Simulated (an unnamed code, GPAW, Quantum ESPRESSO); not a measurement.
## Angle-resolved view of monolayer ZrBr

Aim: the bands that angle-resolved photoemission would see on monolayer ZrBr, and the vacuum level.

Program: unnamed code, Quantum ESPRESSO 7.5 and GPAW 26.7.0. Level of theory: DFT, LDA, plane-wave PAW, default files, scalar-relativistic, in the first sound run; inputs show where later runs differ. Results are calculated unless marked as measured.

Report form: the programs' logs are mostly left out.

### Step 1. The starting structure

The structure is trigonal, space group R-3m (No. 166). The conventional cell has a = 3.503 Å, b = 3.503 Å, c = 28.071 Å, α = 90.00°, β = 90.00°, γ = 120.00°. Nearest to Zr lie 3 Br at 2.74 Å. Nearest to Br lie 3 Zr at 2.74 Å. Farther neighbours and most contacts between anions are not listed.

### Step 2. The crystal that the slab is cut from

The crystal itself, as given and without relaxation, is the reference for what the surface changes.

input.yaml reads:

```yaml
crystal:
  lattice:
    - [1.75155, 1.011257864, 9.357]
    - [-1.75155, 1.011257864, 9.357]
    - [0.0, -2.022515728, 9.357]
  atoms:
    - { symbol: Zr, position: [0.7908, 0.7908, 0.7908] }
    - { symbol: Zr, position: [0.2092, 0.2092, 0.2092] }
    - { symbol: Br, position: [0.6083, 0.6083, 0.6083] }
    - { symbol: Br, position: [0.3917, 0.3917, 0.3917] }
kpoints:
  mp_grid: { grid: [10, 10, 10] }
scf:
  occupations: { method: fermi_dirac, width: 0.02 }
  n_extra_bands: 12
hamiltonian:
  xc: lda
  pseudopotentials: { kind: paw }
output:
  forces: true
  stress: true
  efg: { contact_densities: true }
  dos:
    projected: true
    de: 0.05
    e_range: [-30, 12]
    nscf_kmesh: { grid: [14, 14, 14] }
```

Launch:

```console
$ dft run input.yaml --threads 4 --pin off --max-ram 12288MiB --backend cpu --events-out ev --progress --plain --runs-dir out
```

Wall time 12 s (4 threads of Arm Neoverse V2, shared host); peak memory 0.66 GiB.

This step gave:

| Property | Result |
| --- | --- |
| free energy | -13546.7978 eV |
| energy at zero smearing | -13546.7967 eV |
| smearing term TS | 0.002243 eV |
| Fermi energy | 10.07 eV |
| symmetry operations | 12 |
| pressure | -3.248 GPa |
| zero of energy | Fermi level |
| share of occupied states in no projected shell | 0.008 of the occupied states in the window |
| DOS at the Fermi level | 1.131 states/eV/cell |

Maxima picked by a test of local sharpness, so broad peaks and shoulders can be missing; peaks within 0.45 eV of a curve's cut are left out. Valence peaks, by row:

| photon energy (eV) | binding energy (eV) | height (% of the maximum within 13 eV) | main shell | its share (%) |
| --- | --- | --- | --- | --- |
| 21.2 | 6.5 | 76.77 | Br 4p | 88.91 |
| 21.2 | 5.55 | 84.31 | Br 4p | 87.66 |
| 21.2 | 5.2 | 100 | Br 4p | 86.01 |
| 21.2 | 4.45 | 65.12 | Br 4p | 86.23 |
| 21.2 | 1.9 | 54.97 | Zr 4d | 82.85 |
| 21.2 | 1.1 | 70.42 | Zr 4d | 90.24 |
| 150 | 27.4 | 524.1 | Zr 4p | 99.08 |
| 150 | 16.85 | 246.7 | Br 4s | 95.54 |
| 150 | 6.5 | 73.77 | Br 4p | 81.54 |
| 150 | 5.55 | 85.6 | Br 4p | 76.08 |
| 150 | 5.2 | 100 | Br 4p | 75.79 |
| 150 | 4.45 | 61.63 | Br 4p | 80.29 |
| 150 | 1.9 | 72.02 | Zr 4d | 78.57 |
| 150 | 1.1 | 89.96 | Zr 4d | 87.77 |
| 1487 | 27.35 | 912.7 | Zr 4p | 99.65 |
| 1487 | 16.85 | 169 | Br 4s | 96.57 |
| 1487 | 6.5 | 76.19 | Br 4p | 90.99 |
| 1487 | 5.55 | 86.08 | Br 4p | 87.2 |
| 1487 | 5.2 | 100 | Br 4p | 87.35 |
| 1487 | 4.45 | 62.84 | Br 4p | 90.75 |
| 1487 | 1.95 | 40.12 | Zr 4d | 62.48 |
| 1487 | 1.1 | 46.34 | Zr 4d | 77.84 |
| 9252 | 27.35 | 1151 | Zr 4p | 99.54 |
| 9252 | 16.85 | 605.9 | Br 4s | 99.01 |
| 9252 | 6.5 | 73.06 | Br 4p | 88.15 |
| 9252 | 5.6 | 90.17 | Br 4p | 76.69 |
| 9252 | 5.2 | 100 | Br 4p | 81.16 |
| 9252 | 4.45 | 56.47 | Br 4p | 93.82 |
| 9252 | 2 | 33.55 | Zr 5s | 51.1 |
| 9252 | 1.1 | 25.18 | Zr 5s | 35.34 |

Recipe: projected DOS times atomic cross section and asymmetry factor (linear light, 10° from the polarisation), occupied states only, Fermi edge at 300 K, a Lorentzian width of 0.1 eV growing by 0 eV per eV of binding energy, and a resolution of 0.35 eV. Curves are cut 10 eV under the photon energy, above any shell that the free atom's threshold puts out of reach, or at the lower edge of the window: 11.2 eV at 21.2 eV, 29.3 eV at 150 eV, 29.3 eV at 1486.7 eV and 29.3 eV at 9251.7 eV. Matrix elements of the solid and inelastic losses aren't modelled, nor non-dipole terms, which matter above 3 keV.

How the area divides among the shells (%):

| shell | 21.2 eV | 150 eV | 1486.7 eV | 9251.7 eV |
| --- | --- | --- | --- | --- |
| Zr 5s | 0.1 | 1.6 | 0.8 | 2.3 |
| Zr 4p | 0.0 | 41.8 | 61.5 | 54.3 |
| Zr 4d | 35.3 | 16.4 | 6.3 | 0.8 |
| Br 4s | 0.0 | 19.8 | 11.5 | 29.6 |
| Br 4p | 64.5 | 20.4 | 19.8 | 12.9 |

At the Fermi level the DOS is 1.13 states/eV a cell, and on the broadened curves Zr 4d holds 91 % of the total there.

### Step 3. Relaxing the atoms

System of this step: ZrBr. The cell holds 4 atoms: 2 Br and 2 Zr. Cell: a = 3.503 Å, b = 3.503 Å, c = 21.080 Å, α = 90.0°, β = 90.0°, γ = 120.0°. It derives from ZrBr. How the cell was made: sheets cut from a layered crystal; 1 sheet. Regions: L1, 1 atom (1 Br); L2, 1 atom (1 Zr); L3, 1 atom (1 Zr); rest, 1 atom (1 Br). Vacuum lies along c.

The cut or typed positions aren't at rest, and spectra shift with geometry, so the relaxation comes first. A dispersion term is on. Its parameters are those fitted for PBE, a rough choice beside LDA, which binds strongly by itself.

input.yaml reads:

```yaml
crystal:
  lattice:
    - [3.5031, 0.0, 0.0]
    - [-1.75155, 3.033773592, 0.0]
    - [0.0, 0.0, 21.0801786]
  atoms:
    - { symbol: Br, position: [0.333333333, 0.666666667, 0.644215538] }
    - { symbol: Zr, position: [0.0, 0.0, 0.556638666] }
    - { symbol: Zr, position: [0.666666667, 0.333333333, 0.443361334] }
    - { symbol: Br, position: [0.333333333, 0.666666667, 0.355784462] }
kpoints:
  mp_grid: { grid: [6, 6, 1] }
scf:
  occupations: { method: fermi_dirac, width: 0.02 }
  n_extra_bands: 8
hamiltonian:
  xc: lda
  pseudopotentials: { kind: paw }
  dispersion: d3bj
output:
  forces: true
  write_potential: true
  volumetric_format: []
relax:
  f_tol: 0.03
  max_steps: 45
```

Wall time 2.5 s (4 threads); peak memory 0.49 GiB.

Relaxation path:

| step | energy less that of the first step (eV) | largest force component (eV/Å) |
| --- | --- | --- |
| 1 | 0.0000 | 0.4679 |
| 2 | 0.3587 | 3.3079 |
| 3 | -0.0404 | 0.1026 |
| 4 | -0.0421 | 0.0095 |

Relaxation step 2 was tried and not accepted.

Forces are held to the 12 operations that the run works with; a distortion that breaks them can't arise in this run.

The atoms that moved most (Å):

| atom | dx | dy | dz | length |
| --- | --- | --- | --- | --- |
| Br1 | 0.000 | 0.000 | -0.076 | 0.076 |
| Br4 | 0.000 | 0.000 | 0.076 | 0.076 |
| Zr3 | 0.000 | 0.000 | 0.046 | 0.046 |
| Zr2 | 0.000 | 0.000 | -0.046 | 0.046 |

The relaxed structure:

```cif
data_structure
_symmetry_space_group_name_H-M 'P 1'
_symmetry_Int_Tables_number 1
_cell_length_a 3.5031
_cell_length_b 3.5031
_cell_length_c 21.0802
_cell_angle_alpha 90.000
_cell_angle_beta 90.000
_cell_angle_gamma 120.000
_cell_volume 224.03
loop_
_atom_site_label
_atom_site_type_symbol
_atom_site_fract_x
_atom_site_fract_y
_atom_site_fract_z
_atom_site_occupancy
Br1 Br 0.33333 0.66667 0.64063 1
Zr2 Zr 0.00000 0.00000 0.55443 1
Zr3 Zr 0.66667 0.33333 0.44557 1
Br4 Br 0.33333 0.66667 0.35937 1
```

Numbers from this step:

* free energy: -13548.0373 eV
* energy at zero smearing: -13548.0360 eV
* smearing term TS: 0.002492 eV
* Fermi energy: 2.462 eV
* work function, upper face: 3.689 eV
* work function, lower face: 3.689 eV

The relaxation ends 11 meV an atom lower, with a largest force component of 0.0095 eV/Å.

### Step 4. Bands by layer

The main run: bands along the zone's path, the projected DOS and the planar potential.

input.yaml reads:

```yaml
crystal:
  lattice:
    - [3.5031, 0.0, 0.0]
    - [-1.75155, 3.033773592, 0.0]
    - [0.0, 0.0, 21.0801786]
  atoms:
    - { symbol: Br, position: [0.3333333333, 0.6666666667, 0.6406334778] }
    - { symbol: Zr, position: [0.0, 0.0, 0.5544337018] }
    - { symbol: Zr, position: [0.6666666667, 0.3333333333, 0.4455662982] }
    - { symbol: Br, position: [0.3333333333, 0.6666666667, 0.3593665222] }
kpoints:
  mp_grid: { grid: [12, 12, 1] }
scf:
  occupations: { method: fermi_dirac, width: 0.02 }
  n_extra_bands: 8
hamiltonian:
  xc: lda
  pseudopotentials: { kind: paw }
output:
  forces: true
  write_potential: true
  volumetric_format: []
  efg: { contact_densities: true }
  dos:
    projected: true
    de: 0.05
    e_range: [-30, 12]
    method: { smearing: { sigma: 0.12, scheme: gaussian } }
  eigenstates:
    kpoints:
      - [0.33333333, 0.33333333, 0.0]
      - [0.31666667, 0.31666667, 0.0]
      - [0.3, 0.3, 0.0]
      - [0.28333333, 0.28333333, 0.0]
      - [0.26666667, 0.26666667, 0.0]
      - [0.25, 0.25, 0.0]
      # [... 40 more points ...]
      - [0.36666667, 0.26666667, 0.0]
      - [0.35, 0.3, 0.0]
    e_range: [-8.0, 6.0]
    unfold:
      supercell_matrix: [[1, 0, 0], [0, 1, 0], [0, 0, 1]]
      layers:
        axis: 3
        edges: [0.169615, 0.429493, 0.570026, 0.570126, 0.830385]
```

Run time: 5.1 s. Hardware: 4 threads; peak memory 0.61 GiB.

Numbers from this step:

```yaml
free_energy: -13546.7404 eV
energy_at_zero_smearing: -13546.7400 eV
smearing_term_ts: 8.78e-4 eV
fermi_energy: 2.461 eV
share_of_occupied_states_in_no_projected_shell: 0.0079 of the occupied states in the window
dos_at_the_fermi_level: 1.097 states/eV/cell
```

A(k,E), total over k along the path and E. Zero: Fermi level.

Values in eV⁻¹, 12 rows by 16 columns, each cell a mean:
```
2.7 0.6 0.8 1.8 1.1 1.6 1.8 1.7 1.3 1.2 1.8 2.9 1.4 2.1 2.4 3.0
1.8 2.6 1.4 1.0 1.9 2.1 2.1 2.1 2.2 2.6 2.4 0.3 0.1 0.2 0.7 1.5
1.6 1.7 2.9 3.7 3.3 3.2 3.3 3.2 3.1 2.3 1.3 1.1 1.1 1.4 2.0 1.7
0.1 0.1 0.1 0.3 1.1 2.1 2.2 2.1 1.7 0.8 1.0 1.1 1.1 0.8 0.2 0.1
2.0 1.9 1.5 1.2 0.9 0.3 0.2 0.2 0.6 1.1 1.2 1.7 2.0 2.0 2.0 2.0
1.1 1.2 1.7 2.0 2.0 1.9 1.9 1.9 2.0 2.0 2.0 1.4 1.0 1.1 1.2 1.1
0.1 0.1 0.1 0.1 0.1 0.2 0.4 0.3 0.2 0.1 0.1 0.2 0.3 0.2 0.1 0.1
0.1 0.1 0.1 0.2 1.2 2.6 4.0 3.4 1.9 1.2 0.4 0.2 0.2 0.1 0.1 0.1
0.2 0.3 1.3 2.0 2.0 1.6 0.3 0.9 2.0 1.2 1.9 2.0 2.1 2.0 0.4 0.2
2.8 3.9 3.0 3.1 1.8 0.3 0.2 0.2 0.8 2.9 2.2 2.1 2.0 2.2 3.8 2.9
3.3 2.1 2.1 1.2 1.4 1.9 2.0 1.9 1.7 1.2 2.0 1.2 0.4 0.5 1.7 3.2
0.1 0.2 0.1 0.1 0.1 0.1 0.1 0.1 0.1 0.1 0.1 1.0 1.8 1.7 0.6 0.2
```
Columns: k along the path (Å⁻¹) from 0 to 2.83; rows upwards: E (eV) from -7.7 to 3.00.

A(k,E), top over k along the path and E. Zero: Fermi level.

Values in eV⁻¹, 12 rows by 16 columns, each cell a mean:
```
0.49 0.11 0.17 0.38 0.30 0.58 0.70 0.63 0.40 0.26 0.32 0.56 0.26 0.40 0.45 0.55
0.34 0.51 0.29 0.22 0.43 0.48 0.46 0.47 0.48 0.53 0.50 0.07 0.03 0.03 0.15 0.29
0.40 0.39 0.59 0.74 0.64 0.63 0.66 0.64 0.61 0.47 0.24 0.21 0.21 0.30 0.46 0.42
0.02 0.02 0.03 0.04 0.18 0.31 0.32 0.31 0.26 0.13 0.22 0.25 0.25 0.18 0.03 0.02
0.22 0.23 0.19 0.17 0.14 0.05 0.04 0.04 0.09 0.17 0.16 0.22 0.26 0.25 0.24 0.23
0.11 0.13 0.21 0.28 0.32 0.35 0.35 0.36 0.34 0.30 0.28 0.21 0.17 0.16 0.14 0.11
0.02 0.02 0.02 0.03 0.04 0.06 0.10 0.08 0.05 0.04 0.03 0.04 0.05 0.04 0.02 0.02
0.02 0.02 0.03 0.08 0.57 1.19 1.81 1.55 0.88 0.54 0.17 0.08 0.07 0.04 0.02 0.02
0.11 0.12 0.60 0.95 0.91 0.73 0.14 0.39 0.91 0.56 0.87 0.96 0.97 0.93 0.18 0.11
1.29 1.79 1.34 1.39 0.82 0.12 0.07 0.09 0.36 1.30 0.96 0.90 0.88 0.96 1.74 1.32
1.56 0.99 0.98 0.53 0.59 0.75 0.77 0.76 0.70 0.51 0.93 0.56 0.16 0.25 0.80 1.52
0.07 0.08 0.05 0.03 0.02 0.03 0.04 0.04 0.03 0.03 0.06 0.49 0.87 0.79 0.28 0.07
```
Columns: k along the path (Å⁻¹) from 0 to 2.83; rows upwards: E (eV) from -7.7 to 3.00.

A(k,E), middle over k along the path and E. Zero: Fermi level.

Values in eV⁻¹, 12 rows by 16 columns, each cell a mean:
```
1.73 0.36 0.46 1.08 0.51 0.43 0.26 0.33 0.43 0.68 1.17 1.76 0.87 1.27 1.51 1.95
1.12 1.55 0.78 0.55 1.04 1.19 1.19 1.20 1.24 1.51 1.40 0.18 0.08 0.10 0.44 0.95
0.84 0.91 1.71 2.27 2.02 1.95 1.96 1.92 1.86 1.41 0.85 0.72 0.68 0.85 1.10 0.89
0.09 0.09 0.09 0.16 0.80 1.45 1.52 1.48 1.21 0.52 0.54 0.59 0.61 0.44 0.11 0.09
1.56 1.46 1.12 0.86 0.66 0.17 0.11 0.13 0.40 0.80 0.86 1.23 1.45 1.49 1.56 1.57
0.90 0.97 1.29 1.45 1.36 1.23 1.17 1.20 1.30 1.41 1.40 0.99 0.69 0.75 0.88 0.91
0.05 0.05 0.06 0.06 0.07 0.10 0.18 0.13 0.08 0.07 0.08 0.12 0.17 0.12 0.07 0.05
0.02 0.02 0.02 0.03 0.10 0.22 0.35 0.30 0.15 0.08 0.04 0.03 0.03 0.02 0.02 0.02
0.03 0.03 0.08 0.14 0.15 0.15 0.04 0.09 0.17 0.09 0.11 0.12 0.12 0.12 0.04 0.03
0.25 0.32 0.30 0.34 0.20 0.05 0.03 0.04 0.10 0.30 0.28 0.27 0.27 0.27 0.32 0.26
0.16 0.11 0.12 0.11 0.26 0.37 0.41 0.39 0.33 0.17 0.14 0.07 0.03 0.04 0.09 0.16
0.01 0.01 0.01 0.01 0.01 0.02 0.03 0.02 0.01 0.01 0.01 0.06 0.10 0.09 0.03 0.01
```
Columns: k along the path (Å⁻¹) from 0 to 2.83; rows upwards: E (eV) from -7.7 to 3.00.

Peaks of A(k,E) at the labelled points: for each region the eleven nearest the zero at most, each over 6 % of that point's highest, and the highest may be left out; weight and spread sum the levels within three half widths or 0.3 eV, so near peaks share levels. Peaks of the spectral function, the first 40 of 77 rows:

| point | weight on | E (eV) | A (1/eV) | weight near the peak | rms spread of levels (eV) |
| --- | --- | --- | --- | --- | --- |
| K | total | -6.36 | 8.481 | 4 | 0.141 |
| K | total | -6.1 | 8.522 | 4 | 0.141 |
| K | total | -5.28 | 6.7 | 2 | 0.037 |
| K | total | -1.88 | 4.082 | 1 | 0 |
| K | total | -1.1 | 7.907 | 2 | 0 |
| K | total | 1.14 | 7.986 | 2 | 0 |
| K | total | 2.04 | 4.368 | 1 | 0 |
| K | total | 2.36 | 4.818 | 3 | 0.134 |
| K | total | 2.64 | 8.305 | 3 | 0.134 |
| K | top | -6.36 | 4.028 | 1.908 | 0.141 |
| K | top | -6.1 | 4.075 | 1.908 | 0.141 |
| K | top | -5.28 | 2.991 | 0.892 | 0.037 |
| K | top | -1.88 | 0.381 | 0.092 | 0 |
| K | top | -1.1 | 0.867 | 0.218 | 0 |
| K | top | 1.14 | 1.996 | 0.502 | 0 |
| K | top | 2.04 | 0.678 | 0.151 | 0 |
| K | top | 2.36 | 0.832 | 0.548 | 0.132 |
| K | top | 2.64 | 1.561 | 0.548 | 0.132 |
| K | middle | -6.38 | 0.427 | 0.185 | 0.141 |
| K | middle | -6.1 | 0.373 | 0.185 | 0.141 |
| K | middle | -5.3 | 0.725 | 0.217 | 0.037 |
| K | middle | -1.88 | 3.325 | 0.818 | 0 |
| K | middle | -1.1 | 6.183 | 1.566 | 0 |
| K | middle | 1.14 | 4.005 | 0.999 | 0 |
| K | middle | 2.04 | 3.02 | 0.699 | 0 |
| K | middle | 2.36 | 3.161 | 1.908 | 0.135 |
| K | middle | 2.64 | 5.192 | 1.908 | 0.135 |
| Γ | total | -6.6 | 4.152 | 1 | 0 |
| Γ | total | -6.2 | 4.156 | 1 | 0 |
| Γ | total | -3.86 | 10.41 | 4 | 0.063 |
| Γ | total | -3.76 | 10.44 | 4 | 0.063 |
| Γ | total | -2.28 | 4.144 | 1 | 0 |
| Γ | total | -1.78 | 4.121 | 1 | 0 |
| Γ | total | 0.08 | 8.101 | 2 | 0 |
| Γ | total | 0.76 | 10.08 | 3 | 0.041 |
| Γ | total | 1.6 | 8.118 | 2 | 0 |
| Γ | total | 2.68 | 4.17 | 1 | 0 |
| Γ | top | -6.6 | 1.537 | 0.368 | 0 |
| Γ | top | -6.2 | 1.756 | 0.425 | 0 |
| Γ | top | -3.86 | 4.719 | 1.832 | 0.063 |

The DOS has structure finer than the step of the table below, so its rows give means over 1 eV, whole bins alone (the curve runs from -29.7 to 2.73 eV). Peaks (eV: height): total -27.7: 13.4, -27.3: 24.8, -16.9: 8.68, -5.5: 9.67; Br 4p -6.6: 3.55, -5.5: 7.78, -4.6: 3.43, 0.8: 1.02; Zr 4d -2.0: 3.51, -1.1: 4.85, 0.8: 6.73, 2.2: 3.54; Zr 5s -17.3: 0.376, -5.6: 0.331, -2.0: 1.15, -1.1: 0.629; Zr 5p* -2.0: 0.208, -1.1: 0.419, 0.8: 0.298, 2.2: 0.286.

* holds the states left over by the projection beside any projected weight of its own. DOS against E, zero at the Fermi level; means over each step; values in states/eV/cell:

| E (eV) | total | Br 4p | Zr 4d | Zr 5s | Zr 5p* | Br 4s | Zr 4p |
| --- | --- | --- | --- | --- | --- | --- | --- |
| -29 | 0 | 0 | 0 | 0 | 0 | 0 | 0 |
| -28 | 4.59 | 0.0318 | 0.0324 | 0.0253 | 0 | 0.0152 | 4.49 |
| -27 | 7.41 | 0.0293 | 0.0339 | 0.0240 | 0 | 0.00878 | 7.31 |
| -26 | 0 | 0 | 0 | 0 | 0 | 0 | 0 |
| -25 | 0 | 0 | 0 | 0 | 0 | 0 | 0 |
| -24 | 0 | 0 | 0 | 0 | 0 | 0 | 0 |
| -23 | 0 | 0 | 0 | 0 | 0 | 0 | 0 |
| -22 | 0 | 0 | 0 | 0 | 0 | 0 | 0 |
| -21 | 0 | 0 | 0 | 0 | 0 | 0 | 0 |
| -20 | 0 | 0 | 0 | 0 | 0 | 0 | 0 |
| -19 | 0 | 0 | 0 | 0 | 0 | 0 | 0 |
| -18 | 0.107 | 3.1e-4 | 0.00173 | 0.0162 | 0.00127 | 0.0873 | 0 |
| -17 | 3.89 | 0.0182 | 0.234 | 0.205 | 0.0397 | 3.39 | 0 |
| -16 | 0.00140 | 0 | 1.1e-4 | 8.0e-6 | 1.2e-5 | 0.00127 | 0 |
| -15 | 0 | 0 | 0 | 0 | 0 | 0 | 0 |
| -14 | 0 | 0 | 0 | 0 | 0 | 0 | 0 |
| -13 | 0 | 0 | 0 | 0 | 0 | 0 | 0 |
| -12 | 0 | 0 | 0 | 0 | 0 | 0 | 0 |
| -11 | 0 | 0 | 0 | 0 | 0 | 0 | 0 |
| -10 | 0 | 0 | 0 | 0 | 0 | 0 | 0 |
| -9 | 0 | 0 | 0 | 0 | 0 | 0 | 0 |
| -8 | 0 | 0 | 0 | 0 | 0 | 0 | 0 |
| -7 | 1.92 | 1.57 | 0.209 | 0.106 | 0.0239 | 0.00782 | 0 |
| -6 | 3.96 | 3.15 | 0.435 | 0.259 | 0.0502 | 0.0643 | 0 |
| -5 | 4.22 | 3.47 | 0.550 | 0.0978 | 0.0515 | 0.0532 | 0 |
| -4 | 1.90 | 1.59 | 0.279 | 0.00992 | 0.0163 | 0.00218 | 0 |
| -3 | 0.00207 | 8.2e-4 | 0.00102 | 1.7e-4 | 3.8e-5 | 2.4e-5 | 0 |
| -2 | 2.99 | 0.351 | 2.07 | 0.451 | 0.0954 | 0.0163 | 0 |
| -1 | 2.83 | 0.226 | 2.14 | 0.280 | 0.166 | 0.0167 | 0 |
| 0 | 1.38 | 0.0443 | 1.27 | 0.0151 | 0.0435 | 0.00970 | 0 |
| 1 | 4.59 | 0.509 | 3.82 | 0.0440 | 0.188 | 0.0355 | 0 |
| 2 | 3.05 | 0.247 | 2.52 | 0.0577 | 0.188 | 0.0355 | 0 |

Sums over each group's atoms; a table of it gives point samples, which can step over narrow peaks. Table of DOS of the group by E, zero at the Fermi level; 7 of 10 lines; values in states/eV:

| E (eV) | layer 1: Br 4p | other layers: Br 4p | layer 2: Zr 4d | layer 3: Zr 4d | layer 2: Zr 5s | layer 3: Zr 5s | layer 1: Br 4s |
| --- | --- | --- | --- | --- | --- | --- | --- |
| -29 | 0 | 0 | 0 | 0 | 0 | 0 | 0 |
| -28 | 0.00547 | 0.00547 | 0.00484 | 0.00484 | 0.00466 | 0.00466 | 0.00303 |
| -27 | 0.00293 | 0.00293 | 0.00334 | 0.00334 | 0.00187 | 0.00187 | 4.7e-4 |
| -26 | 0 | 0 | 0 | 0 | 0 | 0 | 0 |
| -25 | 0 | 0 | 0 | 0 | 0 | 0 | 0 |
| -24 | 0 | 0 | 0 | 0 | 0 | 0 | 0 |
| -23 | 0 | 0 | 0 | 0 | 0 | 0 | 0 |
| -22 | 0 | 0 | 0 | 0 | 0 | 0 | 0 |
| -21 | 0 | 0 | 0 | 0 | 0 | 0 | 0 |
| -20 | 0 | 0 | 0 | 0 | 0 | 0 | 0 |
| -19 | 0 | 0 | 0 | 0 | 0 | 0 | 0 |
| -18 | 0 | 0 | 0 | 0 | 1.1e-5 | 1.1e-5 | 5.8e-5 |
| -17 | 0.0166 | 0.0166 | 0.210 | 0.210 | 0.130 | 0.130 | 2.82 |
| -16 | 0 | 0 | 0 | 0 | 0 | 0 | 0 |
| -15 | 0 | 0 | 0 | 0 | 0 | 0 | 0 |
| -14 | 0 | 0 | 0 | 0 | 0 | 0 | 0 |
| -13 | 0 | 0 | 0 | 0 | 0 | 0 | 0 |
| -12 | 0 | 0 | 0 | 0 | 0 | 0 | 0 |
| -11 | 0 | 0 | 0 | 0 | 0 | 0 | 0 |
| -10 | 0 | 0 | 0 | 0 | 0 | 0 | 0 |
| -9 | 0 | 0 | 0 | 0 | 0 | 0 | 0 |
| -8 | 0 | 0 | 0 | 0 | 0 | 0 | 0 |
| -7 | 0.797 | 0.797 | 0.102 | 0.102 | 0.0512 | 0.0512 | 0.00135 |
| -6 | 1.43 | 1.43 | 0.206 | 0.206 | 0.128 | 0.128 | 0.0239 |
| -5 | 0.891 | 0.891 | 0.138 | 0.138 | 0.0292 | 0.0292 | 0.00690 |
| -4 | 0.919 | 0.919 | 0.169 | 0.169 | 0.00581 | 0.00581 | 0.00155 |
| -3 | 0 | 0 | 0 | 0 | 0 | 0 | 0 |
| -2 | 0.368 | 0.368 | 1.59 | 1.59 | 0.500 | 0.500 | 0.0174 |
| -1 | 0.222 | 0.222 | 1.75 | 1.75 | 0.214 | 0.214 | 0.0195 |
| 0 | 0.0125 | 0.0125 | 0.524 | 0.524 | 0.00698 | 0.00698 | 0.00474 |
| 1 | 0.284 | 0.284 | 1.91 | 1.91 | 0.0258 | 0.0258 | 0.0173 |
| 2 | 0.104 | 0.104 | 1.10 | 1.10 | 0.0266 | 0.0266 | 0.0147 |

Simulated valence spectra by photon energy, shown to 13 eV, since a deeper line would dwarf them at some energies; the 100 % can be that line's tail at the edge; this run's widths, added to any smearing of the DOS itself: Gaussian 0.2 eV, Lorentzian 0.05 eV. Table of intensity by binding energy, zero at the Fermi level; values in % of the maximum within 13 eV:

| binding energy (eV) | 21.2 eV | 150 eV | 1486.7 eV | 8047.8 eV |
| --- | --- | --- | --- | --- |
| -1.0 | 0.150 | 0.121 | 0.108 | 0.0781 |
| -0.5 | 0.267 | 0.208 | 0.180 | 0.115 |
| 0.0 | 4.69 | 3.32 | 2.64 | 1.01 |
| 0.5 | 7.89 | 5.63 | 4.54 | 1.90 |
| 1.0 | 50.8 | 37.7 | 31.3 | 17.2 |
| 1.5 | 36.2 | 26.3 | 21.8 | 11.5 |
| 2.0 | 51.6 | 40.1 | 34.7 | 24.8 |
| 2.5 | 3.27 | 2.57 | 2.22 | 1.54 |
| 3.0 | 0.707 | 0.614 | 0.576 | 0.480 |
| 3.5 | 1.88 | 1.77 | 1.76 | 1.61 |
| 4.0 | 28.9 | 27.5 | 27.5 | 25.4 |
| 4.5 | 47.7 | 45.8 | 45.9 | 42.8 |
| 5.0 | 32.1 | 31.4 | 31.5 | 30.4 |
| 5.5 | 94.9 | 95.1 | 95.2 | 95.7 |
| 6.0 | 42.9 | 42.7 | 43.1 | 43.4 |
| 6.5 | 44.9 | 44.5 | 44.9 | 44.8 |
| 7.0 | 24.1 | 23.5 | 23.8 | 23.2 |
| 7.5 | 0.786 | 0.779 | 0.788 | 0.784 |
| 8.0 | 0.315 | 0.319 | 0.323 | 0.330 |
| 8.5 | 0.189 | 0.197 | 0.200 | 0.211 |
| 9.0 | 0.130 | 0.140 | 0.144 | 0.158 |
| 9.5 | 0.0964 | 0.109 | 0.112 | 0.129 |
| 10.0 | 0.0749 | 0.0899 | 0.0935 | 0.114 |
| 10.5 | 0.0602 | 0.0780 | 0.0817 | 0.106 |
| 11.0 | 0.0496 | 0.0708 | 0.0745 | 0.103 |
| 11.5 | - | 0.0671 | 0.0707 | 0.105 |
| 12.0 | - | 0.0663 | 0.0696 | 0.111 |
| 12.5 | - | 0.0685 | 0.0713 | 0.122 |

(Part 1 of 3 ends here.)

[Logs are printed without paths, hosts, clocks, repeated set-up lines and the standing remarks that a program may print on its own settings, such as how far it seeks lower states.]

[Hosts, paths, dates, database ids (printed as entryN), source tags and the programs' standing remarks are cut or masked in the printed files.]

[Maps of the electrostatic potential energy from the unnamed code leave out the sawtooth potential of an applied field or a dipole correction, so their vacuum need not be flat; work functions include it.]
